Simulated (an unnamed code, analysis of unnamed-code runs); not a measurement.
# SiO2 (P3_221): Cl_O, q = +1, part 2 of 2

Aim: the structure, spin and electronic states of Cl_O in SiO2 (P3_221) with charge +1. The model is a cell of 72 host atoms with 1 O taken out and 1 Cl put in.

unnamed code; plane-wave PAW DFT, PBE; relaxation and single points of a defect supercell at fixed charge in a uniform background.

So far: Starting point; Geometry, PBE.

## (3) Single point on the relaxed structure

Level of this step: plane-wave PAW DFT, PBE; single point of a charged defect supercell on the structure relaxed with PBE; PAW set soft_1 (unnamed code).

This run also reports how far each state near the gap is spread.

Input file qp1.point/input.yaml:

```yaml
crystal:
  checkpoint: "../qp1.relax_smeared.run"
  host: checkpoint
total_charge: 1
basis:
  ecutwfc: 420
  xc_grid: 2
hamiltonian:
  xc: pbe
  pseudopotentials: { kind: paw, paw: { folder: soft_1 } }
kpoints:
  mp_grid: { grid: [1, 1, 1] }
scf:
  occupations: { method: fermi_dirac, width: 0.01 }
  max_iter: 60
output:
  forces: true
  eigenvalues: true
  charged_corrections:
    epsilon: [2.49, 2.49, 2.52]
    static_epsilon: [4.63, 4.63, 4.85]
    defect_position: [0.292779, 0.42071, 0.436092]
  eigenstates: { localisation: true }
  populations: true
  band_densities: [{ bands: [v1, v1] }, { bands: [c1, c1] }]
  write_density: true
  write_potential: true
  volumetric_format: npy
  elf: true
checkpoint:
  read: "../qp1.relax_smeared.run"
  write: "../qp1.point.run"
  compress: false
  write_wavefunctions: false
  write_every: 100000
```

Command:

```
> dft run input.yaml --threads 4 --pin off --max-ram 7536MiB --backend cpu --events-out ev --progress --plain --runs-dir out
```

Numbers of over 12 decimals in the logs are rounded to 6 here.

The program printed:

```text
[...]
crystal.checkpoint: the structure is that of <dir>, a `relax` run, at its step 9: its result, under pbe at a charge of 1 e; 72 atoms read, 0 with a starting moment; crystal.structure_sha256 for this input is
[...]
Crystal: 72 atoms, lattice volume = 962.197 Å³
Basis set: ecut = 420 eV, 18793 PW (Γ), exchange–correlation on 144×144×150 points (8 copies of the dense FFT grid, shifted against one another)
Bands: 264, of which v1, the nominal top of the filled ones, is band 192 counted from 1 (191 counted from 0)
Symmetry: 1 space group operations
[...]
k-points: 1
[...]
Stability of the state it starts from, as read at its close in the unpolarized treatment: not read negative (Ritz values of 1 − χ₀K, real part plus size of imaginary part, from 1.0 to 1.3, by its mixing steps under no symmetry)
[...]
SCF iter   1: F=—  HF=-43093.585539 eV  |F-HF|=—  |Δ(HF+E_count)|=         —  Δρ=2.25e-6  dr2=4.01e-8  ethr=3.30e-11  ⟨swp⟩=5.0  Hψ=632  notcnv=0
[...]
SCF iter   2: F=-43093.585539 eV  HF=-43093.585539 eV  |F-HF|=6.26e-9  |Δ(HF+E_count)|=   1.99e-9  Δρ=7.95e-7  dr2=6.97e-9  ethr=1.04e-11  ⟨swp⟩=9.0  Hψ=1637  notcnv=0
SCF 1 converged in 2 iterations: F = -43093.585539 eV  dr2 = 6.97e-9
[...]
SCF converged after 2 iterations
Free energy (F): -43093.585539 eV
[...]
Internal energy: -43093.585539 eV  (E = F + TS)
E sigma→0 (E₀):  -43093.585539 eV
Fermi energy:    4.891716 eV
[...]
--- Forces (eV/Å), atoms counted from 1 ---
  atom   1  Si     0.00148526     0.00386857     0.00629523
  atom   2  Si    -0.00028557    -0.00425212    -0.00342185
  [... 1 atom left out ...]
  atom   4  O     -0.00147087    -0.00356731    -0.00318562
  atom   5  Cl     0.00398698     0.00352760     0.00242857
  [... 1 atom left out ...]
  atom   7  O      0.00500268    -0.00109139    -0.00088369
  [... 3 atoms left out ...]
  atom  11  Si     0.00155495    -0.00041917    -0.00119690
  [... 3 atoms left out ...]
  atom  15  O     -0.00906960     0.00044924     0.00446313
  [... 1 atom left out ...]
  atom  17  O      0.00465599    -0.00141786    -0.00294184
  [... 3 atoms left out ...]
  atom  21  Si    -0.00098918    -0.00082551    -0.00055966
  [... 3 atoms left out ...]
  atom  25  O      0.00001479     0.00005060    -0.00206687
  [... 1 atom left out ...]
  atom  27  O     -0.00059124    -0.00092212     0.00066362
  [... 25 atoms left out ...]
  atom  53  O     -0.00219556     0.00011909    -0.00082386
  [... 19 atoms left out ...]
  max |Σ_I F_I| component: 1.64e-5 eV/Å
[...]
F Makov-Payne    = n/a  (the rows are of the electrons' constant alone; dft place-levels tells what screens the charge)
[...]
--- Band table (eV) ---
[...]
--- Löwdin populations: 72 sites ---
  site symbol       q [e]
     0     Si      2.2601
     1     Si      2.2634
  [... 1 atom left out ...]
     3      O      6.7301
     4     Cl      7.0145
  [... 1 atom left out ...]
     6      O      6.7305
  [... 3 atoms left out ...]
    10     Si      2.3608
  [... 3 atoms left out ...]
    14      O      6.7321
  [... 1 atom left out ...]
    16      O      6.7465
  [... 3 atoms left out ...]
    20     Si      2.3611
  [... 3 atoms left out ...]
    24      O      6.7335
  [... 1 atom left out ...]
    26      O      6.7389
  [... 25 atoms left out ...]
    52      O      6.7525
  [... 19 atoms left out ...]
  spilling = 0.013580 (of n_electrons = 384.000000)
--- Band densities, each state counted as filled ---
  window                                       electrons  max residual (eV)  cut levels
  bands: [v1, v1]                               2.000000             1.5e-9           0
  bands: [c1, c1]                               2.000000             3.7e-5           0
```

Run time: 5.7 s. Hardware: 4 threads of Arm Neoverse V2, shared host; peak memory 1 GiB; 21 s of CPU time.

States next to the filling edge at the first k-point, on the run's own zero (eigenstates.tsv). The participation number counts the atoms that a state is spread over, of 72; bands count from 0.

| spin | band | energy (eV) | occupation | participation | largest share on | share |
| --- | --- | --- | --- | --- | --- | --- |
| both | 186 | 1.994 | 2.00 | 27.0 | O60 | 0.08 |
| both | 187 | 2.032 | 2.00 | 33.7 | O31 | 0.06 |
| both | 188 | 2.050 | 2.00 | 24.4 | O61 | 0.10 |
| both | 189 | 2.115 | 2.00 | 27.4 | O42 | 0.07 |
| both | 190 | 2.127 | 2.00 | 23.3 | O68 | 0.10 |
| both | 191 | 2.146 | 2.00 | 30.0 | O36 | 0.07 |
| both | 192 | 7.636 | 0.00 | 49.6 | Cl5 | 0.05 |
| both | 193 | 8.661 | 0.00 | 6.3 | Cl5 | 0.28 |
| both | 194 | 8.783 | 0.00 | 6.7 | Si21 | 0.29 |
| both | 195 | 9.483 | 0.00 | 29.8 | Si11 | 0.09 |
| both | 196 | 9.655 | 0.00 | 41.4 | Si11 | 0.06 |

Under PBE at the zone centre alone, the highest filled state is spread over 30 of 72 atoms, and the lowest empty one, 5.49 eV above it, is spread over 50 of 72 atoms.

Löwdin populations of the atoms near the centre, and their excess over far atoms of the same element, which can also hold differences between inequivalent host sites (the log counts sites from 0):

| atom | distance from the centre (Å) | electrons | excess |
| --- | --- | --- | --- |
| Cl5 | 0.54 | 7.014 | - |
| Si11 | 1.97 | 2.361 | 0.096 |
| Si21 | 1.98 | 2.361 | 0.096 |
| O4 | 2.66 | 6.730 | -0.021 |
| O7 | 2.71 | 6.730 | -0.021 |
| O15 | 2.74 | 6.732 | -0.019 |
| O25 | 2.78 | 6.733 | -0.018 |
| O27 | 2.88 | 6.739 | -0.012 |

Smooth density of the highest filled band in the ac plane at fractional y = 0.421, through the centre, with atoms of Cl and O within 0.45 Å of it.

Ten steps, logarithmic in the rise over the least value, from '0' (0.00 Å⁻³) to '9' (0.11 Å⁻³), each cell a mean:
```
0000137976520000001369854200
0000137999631000000369997410
0010013356520000000122786310
0133100012100002321001343100
0133100000000013421100110000
0389620000000001376310000000
1478630000000001476300000000
0244310000000000233100000000
0001000000000000010000000000
2100000000000000000000000012
2100000000000000000000000012
1000000000000000000134200001
0000000110000000001368664100
0000000000210000000357886200
0000000001210000100121564200
0000000000000012320000121000
0000000000000023422100000000
0011000000000001576300000000
0011000000000001565200000000
0000000000000000232000000000
0000000000000000000000000000
0000000000001110000000000001
0000000100001110000001100000
0000023420100000000135410000
```
Columns run along a (10.0 Å), rows up along c (11.0 Å). Atoms in or near the plane, at fractional coordinates: Cl at (0.35, 0.44), O at (0.08, 0.77), O at (0.29, 0.94), O at (0.58, 0.27), O at (0.79, 0.44), O at (0.59, 0.76), O at (0.79, 0.93).

Smooth density of the lowest empty band in the ac plane at fractional y = 0.421, through the centre, with atoms of Cl and O within 0.45 Å of it.

Ten steps, logarithmic in the rise over the least value, from '0' (0.01 × 1e-2 Å⁻³) to '9' (9.26 × 1e-2 Å⁻³), each cell a mean:
```
1112101442011111111003420011
1122202563001111222115640011
1122210231011111222202320011
1101122111111111112221000111
0001012322111100010123221111
0024202222211100232022221111
0012001222221100121012211111
1100011222222111000111111111
1112222222322222222222221111
0112211123333222222222222110
0112110012343222222211112110
1122100353233322222100001111
2222203797212222222014530111
2233432799730122222115640112
2234553478740011222202310122
2112466423300000001222111122
1145245531000000120123222222
0256414432111000231022221221
1022113322111100010011111122
2211222222211111111111111111
1223322222211111122211111111
1122222222210001122211221100
0122221112210001111111111100
1112210000111001111100001111
```
Columns run along a (10.0 Å), rows up along c (11.0 Å). Atoms in or near the plane, at fractional coordinates: Cl at (0.35, 0.44), O at (0.08, 0.77), O at (0.29, 0.94), O at (0.58, 0.27), O at (0.79, 0.44), O at (0.59, 0.76), O at (0.79, 0.93).

ELF in the ac plane at fractional y = 0.421, through the centre, with atoms of Cl and O within 0.45 Å of it. It is the smooth field of the valence electrons, not physical close to the nuclei.

Values, 13 rows by 16 columns, each cell a mean:
```
0.03 0.01 0.17 0.70 0.63 0.75 0.41 0.05 0.04 0.02 0.12 0.66 0.66 0.73 0.47 0.04
0.13 0.29 0.30 0.50 0.72 0.67 0.32 0.02 0.08 0.22 0.27 0.49 0.73 0.71 0.39 0.03
0.65 0.77 0.79 0.41 0.18 0.10 0.02 0.08 0.56 0.76 0.79 0.43 0.20 0.12 0.03 0.11
0.52 0.76 0.69 0.25 0.08 0.11 0.02 0.07 0.52 0.78 0.73 0.30 0.07 0.08 0.02 0.07
0.11 0.18 0.16 0.03 0.02 0.02 0.01 0.02 0.06 0.21 0.20 0.03 0.01 0.01 0.03 0.12
0.49 0.15 0.01 0.05 0.24 0.34 0.15 0.06 0.09 0.02 0.01 0.09 0.21 0.14 0.10 0.44
0.22 0.05 0.03 0.40 0.79 0.77 0.68 0.23 0.02 0.01 0.11 0.61 0.75 0.71 0.26 0.14
0.02 0.06 0.10 0.48 0.79 0.71 0.85 0.45 0.03 0.07 0.18 0.68 0.66 0.75 0.46 0.03
0.38 0.61 0.60 0.36 0.47 0.58 0.49 0.11 0.37 0.63 0.60 0.33 0.44 0.32 0.10 0.04
0.63 0.79 0.78 0.39 0.09 0.05 0.01 0.13 0.69 0.79 0.78 0.36 0.13 0.14 0.03 0.09
0.16 0.40 0.33 0.07 0.04 0.03 0.01 0.05 0.20 0.47 0.38 0.07 0.07 0.10 0.02 0.03
0.31 0.07 0.02 0.01 0.02 0.02 0.15 0.43 0.33 0.09 0.03 0.01 0.02 0.02 0.11 0.38
0.41 0.09 0.03 0.28 0.52 0.41 0.14 0.39 0.45 0.10 0.02 0.22 0.48 0.40 0.13 0.33
```
Columns run along a (10.0 Å), rows up along c (11.0 Å). Atoms in or near the plane, at fractional coordinates: Cl at (0.35, 0.44), O at (0.08, 0.77), O at (0.29, 0.94), O at (0.58, 0.27), O at (0.79, 0.44), O at (0.59, 0.76), O at (0.79, 0.93).

## (4) Outcome

```json
{
 "charge": "+1",
 "total moment": "none, the run has no spin polarisation",
 "energy gained in the first finished relaxation of this state as set up": "10.96 eV, from the randomly displaced start",
 "largest displacement from the ideal sites": "0.54 Å",
 "neighbours of Cl5": "Si 2.17, Si 2.19, O 2.78, O 2.85, O 2.93, O 3.01, O 3.04 Å",
 "move of Cl5 off its site": "0.54 Å",
 "highest filled state at the first k-point": "spread over 30 of 72 atoms",
 "lowest empty state at the first k-point": "5.49 eV above it, spread over 50 of 72 atoms"
}
```

At charge +1 the cell relaxes by 10.96 eV from its start (a figure that depends in part on that start) in its first finished relaxation; after the last one (PBE) atoms stand up to 0.54 Å from the ideal sites; at the first k-point the highest filled state is spread over 30 of 72 atoms and the lowest empty one lies 5.49 eV above it. The energy fell by 10.962 eV from the randomly displaced start; against the sites as typed, Cl5 ends farthest off, by 0.54 Å, once the mean shift is taken out. Limits: sampling at the zone centre alone can move energies of charged and open-shell states by tenths of an eV or more in cells of this size; PBE makes the gap too small and tends to spread out bound carriers.

[Logs are printed without paths, hosts, clocks, repeated set-up lines and the standing remarks that a program may print on its own settings, such as how far it seeks lower states.]

[Hosts, paths, dates, database ids (printed as entryN), source tags and the programs' standing remarks are cut or masked in the printed files.]

[A defect's name tells the site on which it was built; relaxed atoms can leave that site.]

[For some hosts the program warned that the k-mesh of the response run may be too coarse for force constants and the static dielectric constant; such warnings are not shown here.]
